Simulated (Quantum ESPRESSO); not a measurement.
# The valence band of RbClO3 as photoemission sees it, part 2 of 2

Wanted: projected DOS of RbClO3, weighted into photoemission and X-ray emission spectra, at several levels of theory.

Quantum ESPRESSO 7.5; DFT, PBEsol, plane waves, ultrasoft GBRV pseudopotentials, scalar-relativistic (the session's first sound run).

So far. Step 5 (The base run: bands): The path shows a direct gap of 5.37 eV (valence top at T, conduction bottom at T). Step 6 (With spin–orbit coupling: self-consistent run): The run ends at a pressure of 2.12 GPa, with forces up to 1.1 eV/Å.

### Step 8. Projected DOS and spectra

File projwfc.in:

```
&projwfc
  prefix = 'pes'
  outdir = './tmp'
  filpdos = 'pes'
  ngauss = 0
  degauss = 0.00588
  DeltaE = 0.05
  Emin = -24.02
  Emax = 15.98
/
```

Started as:

```console
OMP_NUM_THREADS=1 mpirun -n 4 projwfc.x -nk 4 -in projwfc.in > projwfc.out
```

Elapsed: 4.4 s, on 4 MPI ranks of AMD EPYC 9R14 (Zen 4), shared host; 18 s of CPU time.

This step gave:

```
gap from the DOS mesh                          : 5.33 eV
share of occupied states in no projected shell : 0.0152 of the occupied states in the window
```

The DOS has structure finer than the step of the table below, so its rows give means over 2 eV, whole bins alone (the curve runs from -24.9 to 12.9 eV). Peaks (eV: height): total -24.6: 11.6, -24.2: 12.6, -19.3: 20.4, -8.1: 13.9; O 2p -6.3: 4.63, -2.9: 9.24, -1.6: 10.7, -0.6: 8.00; Rb 4p -9.0: 8.33, -8.1: 12.9; Cl 3p -19.3: 5.25, -7.1: 2.25, -6.3: 2.07, 5.9: 1.66; O 2s -24.6: 4.09, -19.3: 13.7, -10.6: 2.30, -6.3: 1.92.

* holds the states left over by the projection beside any projected weight of its own. The DOS by E, zero at the valence-band maximum; means over each step; 7 of 9 lines; values in states/eV/cell:

```csv
E (eV),total,O 2p,Rb 4p,Cl 3p,O 2s,Cl 3s,Rb 5p*
-22,0,0,0,0,0,0,0
-20,2.00,0.111,8.2e-4,0.511,1.34,5.3e-5,0
-18,2.2e-4,1.2e-5,0,5.4e-5,1.5e-4,0,0
-16,0,0,0,0,0,0,0
-14,0,0,0,0,0,0,0
-12,0.00449,8.5e-4,4.0e-5,6.5e-4,0.00194,9.9e-4,1.1e-5
-10,1.33,0.189,0.346,0.116,0.433,0.231,0.00461
-8,3.23,0.327,2.53,0.248,0.0939,0.00920,0.0100
-6,2.43,1.19,0.0609,0.617,0.492,0.00772,0.0567
-4,0.603,0.554,0,0.00246,0.00100,1.6e-4,0.0317
-2,3.40,3.16,0,0.0493,0.00751,0.00344,0.153
0,2.00,1.70,0,0.124,0.00217,0.0876,0.0629
2,0,0,0,0,0,0,0
4,0,0,0,0,0,0,0
6,2.08,0.653,0,0.788,0.139,0.0328,0.321
8,2.89,0.481,0,0.295,0.0565,0.138,1.44
10,3.94,0.118,0,0.0555,0.00869,0.0313,3.57
```

Simulated valence spectra by photon energy, shown to 13 eV, since a deeper line would dwarf them at some energies; the 100 % can be that line's tail at the edge; this run's widths, added to any smearing of the DOS itself: Gaussian 0.45 eV, Lorentzian 0.1 eV. Intensity against binding energy, zero at the valence-band maximum; values in % of the maximum within 13 eV:

```csv
binding energy (eV),21.2 eV,60 eV,1486.7 eV,8047.8 eV
-1,0.814,0.792,0.101,0.0816
0,28.0,25.7,3.98,3.58
1,23.7,23.7,1.24,0.517
2,24.0,24.1,1.15,0.390
3,87.4,89.0,3.58,0.958
4,1.49,1.51,0.214,0.152
5,0.905,0.880,0.349,0.268
6,19.6,17.0,6.07,3.55
7,41.4,42.1,21.5,14.3
8,-,13.6,86.3,86.3
9,-,7.37,54.2,54.4
10,-,2.30,3.34,3.24
11,-,9.11,10.7,10.1
12,-,0.255,0.347,0.336
```

Spectra as before, but with a recipe of its own (widths, and in some runs the light), which changes peak heights and what is resolved: Gaussian 0.45 eV, Lorentzian 0.1 eV plus 0 times the binding energy, unpolarised light, analyser at 90°, Fermi edge at 77 K; some photon energies differ too.

The two runs compared:

```csv
quantity,this run,base run,difference
gap from the DOS mesh (eV),5.33,5.37,-0.0400
```

One result that differs is the gap from the DOS mesh, 5.33 eV against 5.37 eV.

### Step 9. With spin–orbit coupling: bands

File bands.in:

```
&control
  calculation = 'bands'
  prefix = 'pes'
  outdir = './tmp'
  pseudo_dir = './pp'
  verbosity = 'high'
/
&system
  ibrav = 0
  nat = 5
  ntyp = 3
  ecutwfc = 84.0
  ecutrho = 336.0
  occupations = 'smearing'
  nbnd = 62
  smearing = 'fd'
  degauss = 0.00147
  noncolin = .true.
  lspinorb = .true.
/
&electrons
  conv_thr = 3e-08
  mixing_beta = 0.5
  electron_maxstep = 120
  diago_full_acc = .true.
/
ATOMIC_SPECIES
Rb 85.4678 Rb.upf
Cl 35.4500 Cl.upf
O 15.9990 O.upf
CELL_PARAMETERS angstrom
 3.046000000 1.758608920 2.724333333
 -3.046000000 1.758608920 2.724333333
 0.000000000 -3.517217840 2.724333333
ATOMIC_POSITIONS crystal
Rb 0.000000000 0.000000000 0.000000000
Cl 0.466800000 0.466800000 0.466800000
O 0.138900000 0.527700000 0.527700000
O 0.527700000 0.527700000 0.138900000
O 0.527700000 0.138900000 0.527700000
K_POINTS crystal
87
 0.00000000 0.00000000 0.00000000 1
 0.04166667 0.04166667 0.04166667 1
 0.08333333 0.08333333 0.08333333 1
 0.12500000 0.12500000 0.12500000 1
 0.16666667 0.16666667 0.16666667 1
 0.20833333 0.20833333 0.20833333 1
 ! [... 79 more points ...]
 0.04166667 0.00000000 0.04166667 1
 0.00000000 0.00000000 0.00000000 1
```

Started as:

```console
OMP_NUM_THREADS=1 mpirun -n 4 pw.x -nk 4 -in bands.in > bands.out
```

The job ended after 3.6 min (4 MPI ranks).

Numbers from this step:

```
gap on the path              : 5.330 eV
least direct gap on the path : 5.330 eV
valence top on path          : 4.00e-4 eV
```

The electronic bands at the labelled points (eV, zero at the valence-band maximum; v1 is the highest filled band, c1 the lowest empty one):

```csv
point,v4,v3,v2,v1,c1,c2,c3,c4
Γ,-0.62,-0.62,-0.61,-0.61,5.93,5.93,7.27,7.27
halfway,-0.47,-0.47,-0.42,-0.42,6.24,6.24,6.28,6.28
T,-0.33,-0.33,0.00,0.00,5.33,5.33,5.37,5.37
halfway,-0.33,-0.33,0.00,0.00,5.34,5.34,5.37,5.37
H2,-0.34,-0.34,-0.01,-0.01,5.36,5.37,5.40,5.40
jump to H0,-0.34,-0.34,-0.01,-0.01,5.36,5.37,5.40,5.40
halfway,-0.55,-0.55,-0.20,-0.19,5.81,5.82,6.26,6.28
L,-0.68,-0.68,-0.41,-0.41,6.07,6.07,7.21,7.21
halfway,-0.64,-0.64,-0.49,-0.48,6.38,6.41,6.86,6.87
Γ,-0.62,-0.62,-0.61,-0.61,5.93,5.93,7.27,7.27
halfway,-0.65,-0.65,-0.36,-0.35,6.38,6.41,6.86,6.88
S0,-0.50,-0.50,-0.24,-0.23,5.72,5.73,5.90,5.90
jump to S2,-0.50,-0.50,-0.24,-0.23,5.72,5.73,5.90,5.90
halfway,-0.49,-0.49,-0.24,-0.24,5.72,5.72,5.88,5.89
F,-0.49,-0.49,-0.24,-0.24,5.72,5.72,5.88,5.88
halfway,-0.57,-0.57,-0.43,-0.42,6.36,6.39,6.47,6.47
Γ,-0.62,-0.62,-0.61,-0.61,5.93,5.93,7.27,7.27
```

The two runs compared:

```csv
quantity,this run,base run,difference
gap on the path (eV),5.3297,5.3699,-0.0402
least direct gap on the path (eV),5.3298,5.3699,-0.0401
```

The two runs differ clearly in the gap on the path: 5.33 eV against 5.37 eV.

### Step 10. A coarser DOS mesh: self-consistent run

This step: DFT, PBEsol, plane waves, ultrasoft GBRV pseudopotentials, scalar-relativistic (Quantum ESPRESSO 7.5).

A coarser mesh is cheaper; this run shows what it does to the DOS.

File scf.in:

```
&control
  calculation = 'scf'
  prefix = 'pes'
  outdir = './tmp'
  pseudo_dir = './pp'
  tprnfor = .true.
  tstress = .true.
/
&system
  ibrav = 0
  nat = 5
  ntyp = 3
  ecutwfc = 40.0
  ecutrho = 200.0
  occupations = 'smearing'
  nbnd = 31
  smearing = 'fd'
  degauss = 0.00147
/
&electrons
  conv_thr = 3e-08
  mixing_beta = 0.5
  electron_maxstep = 120
/
ATOMIC_SPECIES
Rb 85.4678 rb_pbesol_v1.uspp.F.UPF
Cl 35.4500 cl_pbesol_v1.4.uspp.F.UPF
O 15.9990 o_pbesol_v1.2.uspp.F.UPF
CELL_PARAMETERS angstrom
 3.046000000 1.758608920 2.724333333
 -3.046000000 1.758608920 2.724333333
 0.000000000 -3.517217840 2.724333333
ATOMIC_POSITIONS crystal
Rb 0.000000000 0.000000000 0.000000000
Cl 0.466800000 0.466800000 0.466800000
O 0.138900000 0.527700000 0.527700000
O 0.527700000 0.527700000 0.138900000
O 0.527700000 0.138900000 0.527700000
K_POINTS automatic
6 6 6 0 0 0
```

Started as:

```console
OMP_NUM_THREADS=1 mpirun -n 4 pw.x -nk 4 -in scf.in > scf.out
```

It took 7.8 s on 4 MPI ranks.

This step gave:

```
free energy       : -2487.9250 eV
Fermi energy      : 3.898 eV
pressure          : 3.010 GPa
gap on the k-mesh : 5.370 eV
```

The run ends at a pressure of 3.01 GPa, with forces up to 1.4 eV/Å.

### Step 11. A coarser DOS mesh: levels for the DOS

File nscf.in:

```
&control
  calculation = 'nscf'
  prefix = 'pes'
  outdir = './tmp'
  pseudo_dir = './pp'
  verbosity = 'high'
/
&system
  ibrav = 0
  nat = 5
  ntyp = 3
  ecutwfc = 40.0
  ecutrho = 200.0
  occupations = 'smearing'
  nbnd = 31
  smearing = 'fd'
  degauss = 0.00147
/
&electrons
  conv_thr = 3e-08
  mixing_beta = 0.5
  electron_maxstep = 120
  diago_full_acc = .true.
/
ATOMIC_SPECIES
Rb 85.4678 rb_pbesol_v1.uspp.F.UPF
Cl 35.4500 cl_pbesol_v1.4.uspp.F.UPF
O 15.9990 o_pbesol_v1.2.uspp.F.UPF
CELL_PARAMETERS angstrom
 3.046000000 1.758608920 2.724333333
 -3.046000000 1.758608920 2.724333333
 0.000000000 -3.517217840 2.724333333
ATOMIC_POSITIONS crystal
Rb 0.000000000 0.000000000 0.000000000
Cl 0.466800000 0.466800000 0.466800000
O 0.138900000 0.527700000 0.527700000
O 0.527700000 0.527700000 0.138900000
O 0.527700000 0.138900000 0.527700000
K_POINTS automatic
4 4 4 0 0 0
```

Started as:

```console
OMP_NUM_THREADS=1 mpirun -n 4 pw.x -nk 4 -in nscf.in > nscf.out
```

Wall time 4.7 s (4 MPI ranks).

Numbers from this step:

```
Fermi energy : 3.787 eV
```

### Step 12. Projected DOS and spectra

File projwfc.in:

```
&projwfc
  prefix = 'pes'
  outdir = './tmp'
  filpdos = 'pes'
  ngauss = 0
  degauss = 0.00735
  DeltaE = 0.05
  Emin = -24.21
  Emax = 15.79
/
```

Started as:

```console
OMP_NUM_THREADS=1 mpirun -n 4 projwfc.x -nk 4 -in projwfc.in > projwfc.out
```

The job ended after 1.6 s (4 MPI ranks).

Numbers from this step:

* gap from the DOS mesh: 5.37 eV
* share of occupied states in no projected shell: 0.0131 of the occupied states in the window

Maxima picked by a test of local sharpness, so broad peaks and shoulders can be missing; peaks within 0.45 eV of a curve's cut are left out. Valence peaks, by row:

```csv
photon energy (eV),binding energy (eV),height (% of the maximum within 13 eV),main shell,its share (%)
21.2,6.588,57.89,O 2p,66.37
21.2,6.338,53.36,O 2p,66.63
21.2,2.938,84.09,O 2p,99.33
21.2,1.538,100,O 2p,97.65
21.2,0.5377,76,O 2p,97.24
40.8,19.29,39.22,O 2s,68.71
40.8,10.64,16.31,O 2p,54.53
40.8,8.438,52.31,Rb 4p,86.21
40.8,7.088,29.98,O 2p,82.38
40.8,6.588,44.93,O 2p,87.3
40.8,6.338,41.39,O 2p,87.69
40.8,2.938,85.39,O 2p,99.86
40.8,1.538,100,O 2p,99.68
40.8,0.5377,75.79,O 2p,99.54
250,24.24,57.85,Rb 4s,93.22
250,19.29,175.9,O 2s,79.68
250,10.64,46.37,O 2s,58.71
250,8.388,100,Rb 4p,93.33
250,7.088,42.75,Cl 3p,39.61
250,6.588,56.71,O 2s,37.51
250,6.338,51.56,O 2s,36.74
250,2.938,43.46,O 2p,98.51
250,1.538,52.5,O 2p,95.34
250,0.5377,40.65,O 2p,93.2
1487,24.24,57.3,Rb 4s,97.27
1487,19.29,48.07,O 2s,86.23
1487,10.64,16.19,O 2s,49.75
1487,8.388,100,Rb 4p,98.75
1487,7.088,10.82,Rb 4p,34.67
1487,6.588,10.76,O 2s,58.45
1487,6.338,9.673,O 2s,57.92
1487,0.2877,4.378,Cl 3s,44.44
8048,24.24,146.9,Rb 4s,98.91
8048,19.29,27.74,O 2s,93.06
8048,10.64,14.17,Cl 3s,57.11
8048,8.388,100,Rb 4p,99.26
8048,7.088,6.785,Rb 4p,55.56
8048,6.588,5.295,O 2s,73.99
8048,6.338,4.734,O 2s,73.7
```

Spectra as before, but with a recipe of its own (widths, and in some runs the light), which changes peak heights and what is resolved: Gaussian 0.1 eV, Lorentzian 0.05 eV plus 0 times the binding energy, unpolarised light, analyser at 54.7°, Fermi edge at 77 K; some photon energies differ too.

### Step 13. Other settings: self-consistent run: mixing_beta = 0.2 and mixing_mode = "TF"

This step: DFT, PBEsol, plane waves, ultrasoft GBRV pseudopotentials, scalar-relativistic; changed: mixing_beta = 0.2, mixing_mode = "TF" (Quantum ESPRESSO 7.5).

Some settings are changed to see whether the read-outs move.

Changes to scf.in since step 10:

```diff
@@ -21,4 +21,6 @@
   conv_thr = 3e-08
-  mixing_beta = 0.5
+  mixing_beta = 0.2
   electron_maxstep = 120
+  mixing_mode = 'TF'
+  mixing_ndim = 12
 /
```

Started as:

```console
OMP_NUM_THREADS=1 mpirun -n 4 pw.x -nk 4 -in scf.in > scf.out
```

Wall time 9.7 s (4 MPI ranks).

This step gave:

```
Fermi energy : 3.898 eV
pressure     : 2.985 GPa
```

Against step 2 (now other mixing), the free energy stays within 0.05 meV an atom and the gap on the k-mesh stays at 5.37 eV. The two runs end at the same energy.

### Step 14. Other settings: levels for the DOS: mixing_beta = 0.2 and mixing_mode = "TF"

Changes to nscf.in since step 11:

```diff
@@ -20,5 +20,7 @@
   conv_thr = 3e-08
-  mixing_beta = 0.5
+  mixing_beta = 0.2
   electron_maxstep = 120
+  mixing_mode = 'TF'
   diago_full_acc = .true.
+  mixing_ndim = 12
 /
@@ -39,2 +41,2 @@
 K_POINTS automatic
-4 4 4 0 0 0
+10 10 10 0 0 0
```

Started as:

```console
OMP_NUM_THREADS=1 mpirun -n 4 pw.x -nk 4 -in nscf.in > nscf.out
```

Elapsed: 21 s, on 4 MPI ranks; 84 s of CPU time.

This step gave:

* Fermi energy: 3.987 eV

### Step 15. Projected DOS and spectra: mixing_beta = 0.2 and mixing_mode = "TF"

Changes to projwfc.in since step 12:

```diff
@@ -7,4 +7,4 @@
   DeltaE = 0.05
-  Emin = -24.21
-  Emax = 15.79
+  Emin = -24.01
+  Emax = 15.99
 /
```

Started as:

```console
OMP_NUM_THREADS=1 mpirun -n 4 projwfc.x -nk 4 -in projwfc.in > projwfc.out
```

Run time: 2.3 s. Hardware: 4 MPI ranks; 8.8 s of CPU time.

Numbers from this step:

```yaml
share_of_occupied_states_in_no_projected_shell: 0.0134 of the occupied states in the window
```

This run's widths, added to any smearing of the DOS itself: Gaussian 0.45 eV, Lorentzian 0.05 eV plus 0.08 an eV of depth. Table of intensity by binding energy, zero at the valence-band maximum; values in % of the maximum within 13 eV:

```csv
binding energy (eV),21.2 eV,60 eV,900 eV,1486.7 eV,8047.8 eV
-1,1.18,1.21,0.551,0.441,0.394
0,33.0,30.5,8.69,6.01,4.33
1,31.7,31.8,4.91,2.78,1.17
2,34.0,34.1,5.26,2.98,1.24
3,76.4,77.4,10.6,5.65,1.93
4,4.97,5.02,2.23,1.76,1.39
5,4.29,4.09,3.68,3.02,2.39
6,26.6,23.4,17.8,13.3,8.31
7,44.2,36.5,34.9,27.6,19.4
8,-,12.5,64.5,63.9,63.2
9,-,7.62,42.8,42.5,42.3
10,-,6.55,16.2,14.4,13.6
11,-,8.73,17.4,14.7,13.4
12,-,2.02,4.42,3.85,3.65
13,-,1.04,2.37,2.08,2.06
14,-,0.818,1.88,1.63,1.66
15,-,0.835,1.91,1.62,1.64
16,-,1.07,2.42,1.99,1.91
17,-,1.77,3.91,3.11,2.69
18,-,4.17,8.93,6.86,5.11
19,-,11.7,24.7,18.6,12.3
20,-,7.74,16.7,12.8,9.66
21,-,2.95,7.26,6.07,7.17
22,-,2.04,6.48,6.10,10.5
23,-,2.73,11.1,11.2,23.0
24,-,5.52,23.7,24.5,51.8
```

Spectra as before, but with a recipe of its own (widths, and in some runs the light), which changes peak heights and what is resolved: Gaussian 0.45 eV, Lorentzian 0.05 eV plus 0.08 times the binding energy, unpolarised light, analyser at 54.7°, Fermi edge at 300 K; some photon energies differ too.

The gap from the DOS mesh moves by 0.00 eV at most against the base run, so this change doesn't matter for them.

### Step 16. Another try: self-consistent run

In this try the input is made faulty on purpose, to show what that does.

This step: DFT, PBEsol, plane waves, ultrasoft GBRV pseudopotentials, scalar-relativistic; changed: nbnd = 16 (Quantum ESPRESSO 7.5).

Changes to scf.in since step 13:

```diff
@@ -15,3 +15,3 @@
   occupations = 'smearing'
-  nbnd = 31
+  nbnd = 16
   smearing = 'fd'
@@ -21,6 +21,4 @@
   conv_thr = 3e-08
-  mixing_beta = 0.2
-  electron_maxstep = 120
-  mixing_mode = 'TF'
-  mixing_ndim = 12
+  mixing_beta = 0.5
+  electron_maxstep = 50
 /
```

Started as:

```console
OMP_NUM_THREADS=1 mpirun -n 4 pw.x -nk 4 -in scf.in > scf.out
```

Wall time 0.89 s (4 MPI ranks).

The input was rejected at the start.

The fault put into the input: too few bands (nbnd = 16).

### Step 17. What came out

- least gap on the mesh and the path: 5.37 eV
- strongest listed peak within 13 eV of the zero, at 1486.7 eV: 8.4 eV binding, mostly Rb 4p
- strongest listed peak within 13 eV of the zero, at 21.2 eV: 1.5 eV binding, mostly O 2p
- Rb 4d centre of the filled part: -10.49 eV (0.8 states an atom)
- PBEsol: gap 5.37 eV, highest Al Kα peak within 13 eV at 8.4 eV (Rb 4p)
- spin–orbit: gap 5.33 eV, highest Al Kα peak within 13 eV at 8.1 eV (Rb 4p)
- coarse-dos: gap 5.37 eV on a coarse mesh, an upper bound, highest Al Kα peak within 13 eV at 8.4 eV (Rb 4p)
- other settings: gap 5.37 eV, highest Al Kα peak within 13 eV at 8.4 eV (Rb 4p)

In words: RbClO3 is an insulator or semiconductor at the base level (gap 5.37 eV), and its valence spectrum changes with photon energy as the shells' cross sections do. At 1486.7 eV the valence spectrum has its highest listed peak within 13 eV at 8.4 eV (Rb 4p). The shell named is the one with most of the intensity, cross sections included, not always the one with most states there. With spin-orbit coupling on, the gap moves from 5.37 to 5.33 eV. With spin-orbit coupling on, the gap on the path moves from 5.37 to 5.33 eV. With coarser mesh for the DOS, the gap stays within 0.02 eV. At 21.2 eV the area is led by O 2p (88 %), at 8047.8 eV by Rb 4p (44 %), a shell that the model's window at 21.2 eV leaves out. These are Kohn–Sham levels; self-energy shifts and satellites are missing. Each run has its own recipe for the spectra (widths, photon energies, in some runs the light), so peak heights and places can differ between runs for that reason too. Semilocal Kohn–Sham gaps are too small as a rule.

[Logs are printed without paths, hosts, clocks, repeated set-up lines and the standing remarks that a program may print on its own settings, such as how far it seeks lower states.]

[Hosts, paths, dates, database ids (printed as entryN), source tags and the programs' standing remarks are cut or masked in the printed files.]

[Maps of the electrostatic potential energy from the unnamed code leave out the sawtooth potential of an applied field or a dipole correction, so their vacuum need not be flat; work functions include it.]

[Peak lists hold at most the 14 tallest peaks of each spectrum; further lines can be left out.]
